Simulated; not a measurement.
# V_O in SrO (Fm-3m), charge −1, part 2 of 2

Wanted: the geometry of V_O at charge −1 in SrO (Fm-3m), and the states that it brings. We take a cell of 36 host atoms with 1 O taken out.

Plane-wave PAW DFT, r2SCAN; relaxation and single points of a defect supercell at fixed charge in a uniform background.

So far: Starting point; Relaxation, r2SCAN.

## (3) Single point

Level of this step: plane-wave PAW DFT, r2SCAN; single point of a charged defect supercell on the structure relaxed with r2SCAN; PAW set soft_1.

Defect states can disperse in a cell of this size, so the energy is taken again at a 2×2×2 shifted mesh, on the relaxed structure. This run also reports how far each state near the gap is spread, and the spin density at the nuclei.

The sampling is now a 2×2×2 shifted mesh.

qm1_M1.point/input.yaml reads:

```yaml
crystal:
  checkpoint: "../qm1_M1.relax.run"
  host: checkpoint
total_charge: -1
basis:
  ecutwfc: 500
  xc_grid: 2
hamiltonian:
  xc: r2scan
  pseudopotentials: { kind: paw, paw: { folder: soft_1 } }
kpoints:
  mp_grid: { grid: [2, 2, 2], shift: [0.5, 0.5, 0.5] }
magnetization:
  spin_polarized: true
  initial_magnetization: 1
  spin_locking: { lock_magnetization: hard }
scf:
  occupations: { method: fermi_dirac, width: 0.01 }
  max_iter: 60
output:
  forces: true
  eigenvalues: true
  charged_corrections:
    epsilon: 3.86
    static_epsilon: 21.43
    defect_position: [0.5, 0.333333, 0.666667]
  eigenstates: { localisation: true }
  populations: true
  efg: {}
checkpoint:
  read: "../qm1_M1.relax.run"
  write: "../qm1_M1.point.run"
  compress: false
  write_wavefunctions: false
  write_every: 100000
```

On the command line:

```bash
dft run input.yaml --threads 4 --pin off --max-ram 7536MiB --backend cpu --events-out ev --progress --plain --runs-dir out
```

Numbers of over 12 decimals in the logs are rounded to 6 here.

The log of the run:

```text
[...]
crystal.checkpoint: the structure is that of <dir>, a `relax` run, at its step 5: its result, under r2scan at a charge of -1 e; 35 atoms read, 0 with a starting moment; crystal.structure_sha256 for this input is
Sr: output.efg is read without spin–orbit coupling, which moves field gradients at and beside such atoms by some per cent and up to a factor of two; PAW files take it under magnetization.noncollinear and magnetization.spin_orbit
[...]
Crystal: 35 atoms, lattice volume = 618.344 Å³
Basis set: ecut = 500 eV, 15681 PW (Γ), exchange–correlation on 108×160×160 points (8 copies of the dense FFT grid, shifted against one another)
Bands: 177, of which v1, the nominal top of the filled ones, is band 142 counted from 1 (141 counted from 0)
Symmetry: 1 space group operations
[...]
k-points: 4 of 8 (time reversal used)
[...]
Stability of the state it starts from, as read at its close in the collinear treatment: not read, because the mixer in use, unlike msr1, does not test its closes by its own steps (another_mixer); its run was given moments
Starting moments: Σ|m| = 1 μB on 35 of 35 sites; this step starts from the density that it was given
[...]
SCF iter  11: F=-73702.848352 eV  HF=-73702.848352 eV  |F-HF|=2.82e-9  |Δ(HF+E_count)|=   8.58e-8  Δρ=7.61e-7 (↑7.61e-7 ↓7.15e-7)  dr2=1.08e-8  dr2_τ=1.43e-10  dr2_m=2.20e-10  M=1.000 μB ∫|m|=1.141 μB  ethr=1.73e-11  ⟨swp⟩=7.1  Hψ=5516  notcnv=0
SCF 1 converged in 11 iterations: F = -73702.848352 eV  dr2 = 1.08e-8
[...]
this state was not tested for a lower state beside it, because the mixer in use, unlike msr1, does not test its closes by its own steps (another_mixer; see scf.mixing.algorithm and scf.lower_state_search)
SCF converged after 11 iterations
Magnetization: 1.0000 μB (142.0000 up, 141.0000 down)
Absolute magnetization: 1.1354 μB (∫|ρ↑−ρ↓|, with the PAW one-centre terms)
[...]
Per-site moments (μB) at R_I (Å): [(0.013672, 1.057045), (-0.00179605, 1.042540), (0.013940, 1.053686), [... 32 left out ...]
Free energy (F): -73702.848352 eV
[...]
Internal energy: -73702.847031 eV  (E = F + TS)
E sigma→0 (E₀):  -73702.847692 eV
Entropy (-TS):   -0.001322 eV (-0.038 meV/atom)
Fermi energy:    11.601010 (↑ 11.720910, ↓ 11.035240) eV
[...]
--- Forces (eV/Å), atoms counted from 1 ---
  atom   1  Sr     0.07125392    -0.00344237     0.03415092
  atom   2  O     -0.00059708    -0.00588019     0.00590762
  [... 2 atoms left out ...]
  atom   5  Sr     0.01505885     0.07610265     0.03887200
  [... 3 atoms left out ...]
  atom   9  Sr     0.01466439     0.04020623     0.07512547
  [... 1 atom left out ...]
  atom  11  Sr    -0.01924354    -0.06413236    -0.06429562
  atom  12  O     -0.00081536    -0.00016372    -0.00149484
  [... 7 atoms left out ...]
  atom  20  O     -0.00103959     0.05209374    -0.05346409
  atom  21  Sr     0.01788499     0.06297391     0.06317321
  [... 1 atom left out ...]
  atom  23  Sr    -0.01216645    -0.03872673    -0.07578714
  [... 2 atoms left out ...]
  atom  26  O     -0.00432056    -0.03436704     0.06363068
  atom  27  Sr    -0.01326326    -0.07495519    -0.03839046
  [... 5 atoms left out ...]
  atom  33  O     -0.00066234    -0.05161356     0.05182333
  [... 2 atoms left out ...]
  max |Σ_I F_I| component: 4.06e-3 eV/Å
--- PAW observables at the nuclei: V_zz in 10²¹ V/m², potentials from the cell's mean, atoms counted from 1 ---
  [... 8 lines on atoms farther from the defect left out ...]
  atom   5  Sr V_zz =    +1.313839   η = 0.2311   by run symmetry: allowed
            electrostatic potential = -5511.119329 V   contact ρ = 414139.527943 e/Å³   contact ρ_s (e/Å³): all electrons -0.067094, valence -0.080270
  [... 6 lines on atoms farther from the defect left out ...]
  atom   9  Sr V_zz =    +1.304082   η = 0.2564   by run symmetry: allowed
[...]
atom  11  Sr V_zz =    +0.789117   η = 0.1881   by run symmetry: allowed
[...]
atom  12  O  V_zz =    +0.341932   η = 0.8858   by run symmetry: allowed
[...]
atom  20  O  V_zz =    -0.150530   η = 0.6259   by run symmetry: allowed
[...]
atom  21  Sr V_zz =    +0.794125   η = 0.1963   by run symmetry: allowed
[...]
atom  23  Sr V_zz =    +1.304131   η = 0.2359   by run symmetry: allowed
[...]
atom  26  O  V_zz =    +0.204569   η = 0.6061   by run symmetry: allowed
[...]
atom  27  Sr V_zz =    +1.309780   η = 0.2393   by run symmetry: allowed
[...]
atom  33  O  V_zz =    -0.148969   η = 0.6312   by run symmetry: allowed
[...]
--- Charged-cell corrections in eV (Makov–Payne, q = -1.000 e, ε = 3.860 of the electrons, 21.430 with the ions) ---
[...]
E_corr1          = +0.613977  (monopole, q²α_M/2εL)
  F Makov-Payne    = n/a  (the rows are of the electrons' constant alone; dft place-levels tells what screens the charge)
[...]
--- Band table (eV; the first three rows and the last of 8) ---
[...]
[... further k-points left out ...]
--- Löwdin populations: 35 sites ---
  site symbol       q [e]    m [muB]
     0     Sr      8.3377     0.0014
     1      O      7.3816    -0.0036
  [... 2 atoms left out ...]
     4     Sr      8.4868     0.0025
  [... 3 atoms left out ...]
     8     Sr      8.4867     0.0025
  [... 1 atom left out ...]
    10     Sr      8.4873     0.0026
    11      O      7.3931    -0.0039
  [... 7 atoms left out ...]
    19      O      7.3863    -0.0028
    20     Sr      8.4873     0.0026
  [... 1 atom left out ...]
    22     Sr      8.4868     0.0025
  [... 2 atoms left out ...]
    25      O      7.3845    -0.0031
    26     Sr      8.4869     0.0025
  [... 5 atoms left out ...]
    32      O      7.3864    -0.0028
  [... 2 atoms left out ...]
  spilling = 0.023035 (of n_electrons = 283.000000)
```

Elapsed: 3.9 min, on 4 threads of Arm Neoverse N1, shared host; peak memory 3.2 GiB.

Under r2SCAN at a 2×2×2 shifted mesh the largest force component on this structure is 0.14 eV/Å, so it isn't at rest in these settings.

From eigenstates.tsv, first k-point; energies on the run's zero. The participation number counts the atoms that a state is spread over, of 35; bands count from 0.

```csv
spin,band,energy (eV),occupation,participation,largest share on,share
down,135,7.073,1.00,15.7,O4,0.09
down,136,7.094,1.00,12.1,O31,0.13
down,137,7.096,1.00,15.9,O22,0.10
down,138,7.176,1.00,13.5,O22,0.11
down,139,7.235,1.00,17.4,O12,0.07
down,140,10.500,1.00,9.0,Sr5,0.14
down,141,11.898,0.00,30.3,Sr5,0.05
down,142,12.079,0.00,31.7,Sr11,0.04
down,143,12.125,0.00,31.4,Sr13,0.05
down,144,12.177,0.00,31.8,Sr11,0.04
down,145,12.279,0.00,26.0,Sr23,0.06
up,135,7.072,1.00,16.0,O4,0.09
up,136,7.094,1.00,12.3,O31,0.12
up,137,7.095,1.00,16.0,O22,0.10
up,138,7.177,1.00,13.5,O22,0.11
up,139,7.235,1.00,17.5,O12,0.07
up,140,10.473,1.00,9.2,Sr5,0.13
up,141,11.833,0.00,30.0,Sr5,0.05
up,142,11.998,0.00,31.7,Sr11,0.04
up,143,12.063,0.00,31.4,Sr13,0.05
up,144,12.117,0.00,31.5,Sr11,0.04
up,145,12.205,0.00,25.9,Sr23,0.06
```

Löwdin populations of the atoms near the centre, and their excess over far atoms of the same element, which can also hold differences between inequivalent host sites (the log counts sites from 0):

```csv
atom,distance from the centre (Å),electrons,excess
Sr23,2.65,8.487,0.150
Sr5,2.65,8.487,0.150
Sr27,2.65,8.487,0.150
Sr11,2.66,8.487,0.151
Sr9,2.66,8.487,0.150
Sr21,2.66,8.487,0.151
O20,3.64,7.386,0.007
O12,3.65,7.393,0.014
```

The atoms' spheres hold 0.24 of the 1 μB, none over 0.02 μB.

Contact couplings A = (2/3) μ0 ge μB gN μN ρs / (2S h), for each element's most abundant magnetic isotope:

```csv
atom,isotope,distance from the centre (Å),contact spin density (e/Å³),A (MHz)
Sr30,87Sr,5.76,-0.109,3.1
Sr13,87Sr,5.76,-0.109,3.1
Sr17,87Sr,5.76,-0.109,3.1
Sr7,87Sr,5.75,-0.109,3.1
Sr19,87Sr,5.76,-0.109,3.1
Sr32,87Sr,5.76,-0.109,3.1
Sr34,87Sr,4.45,-0.100,2.9
Sr1,87Sr,4.45,-0.100,2.9
Sr25,87Sr,4.46,-0.100,2.9
Sr15,87Sr,4.45,-0.100,2.9
```

From the caveats of place-levels on the r2SCAN run of this state at a 2×2×2 shifted mesh, each cut to its opening words:

- charge −1 (1 μB): it parts from the run at its places by a charge that spreads by about 4.3 Å along one vector (1.5 Å or more is wide), by its potential at epsilon 3.86, taken [...]
- charge −1 (1 μB): a band-filling correction moves a carrier to the host's band edge, which changes its energy by -0.447 eV
- charge −1 (1 μB): its displacements don't fall off away from the defect: farther atoms stand 0.018 Å off the host's places
- charge −1 (1 μB): its moments are held at its close (magnetization.spin_locking), by a field of 0.120 eV a Bohr magneton, and its energy and levels are of the state that this [...]
- charge −1 (1 μB): flagged: stability check not made

## (4) Summary of results

- charge: −1
- total moment: 1.00 μB, locked in the input
- energy gained in the first finished relaxation of this state as set up: 0.50 eV, from the randomly displaced start
- largest displacement from the ideal sites: 0.08 Å
- atoms nearest to the centre: Sr 2.65, Sr 2.65, Sr 2.65, Sr 2.66, Sr 2.66, Sr 2.66 Å
- states at the filling edge: highest filled above lowest empty

What this shows: At charge −1 the cell relaxes by 0.50 eV from its start (a figure that depends in part on that start) in its first finished relaxation; after the last one (r2SCAN) atoms stand up to 0.08 Å from the ideal sites. place-levels (r2SCAN) holds charge −1 at 1 μB, and puts (0/−1) at 3.81 eV (with band filling) above the valence top, with a gap of 3.80 eV. The energy fell by 0.502 eV from the randomly displaced start; against the sites as typed, Sr21 ends farthest off, by 0.08 Å, once the mean shift is taken out. Against a neutral run at the same places, place-levels reads the difference in charge as wide (4.32 Å where it is widest against the cell, wide from 1.55 Å); the carrier so read can be that of either run. Under r2SCAN at a 2×2×2 shifted mesh, the highest filled level lies above the lowest empty one, over k-points or spin channels, under a smearing of 0.01 eV. Under r2SCAN at a 2×2×2 shifted mesh, the place-levels run that reads this state adds a band-filling term of -0.45 eV, which it does where it finds carriers beyond a band edge of the host. Under r2SCAN the spin or a carrier reads as spread out; as far as it is, those hyperfine couplings shrink as the cell grows and aren't those of a centre alone. Limits: the images are only 7.3 Å apart; r2SCAN makes the gap too small and tends to spread out bound carriers; force components of up to 0.14 eV/Å remain in a run at the final settings.

[Logs are printed without paths, hosts, clocks, repeated set-up lines and the standing remarks that a program may print on its own settings, such as how far it seeks lower states.]

[Hosts, paths, dates, database ids (printed as entryN), source tags and the programs' standing remarks are cut or masked in the printed files.]

[A defect's name tells the site on which it was built; relaxed atoms can leave that site.]

[For some hosts the program warned that the k-mesh of the response run may be too coarse for force constants and the static dielectric constant; such warnings are not shown here.]
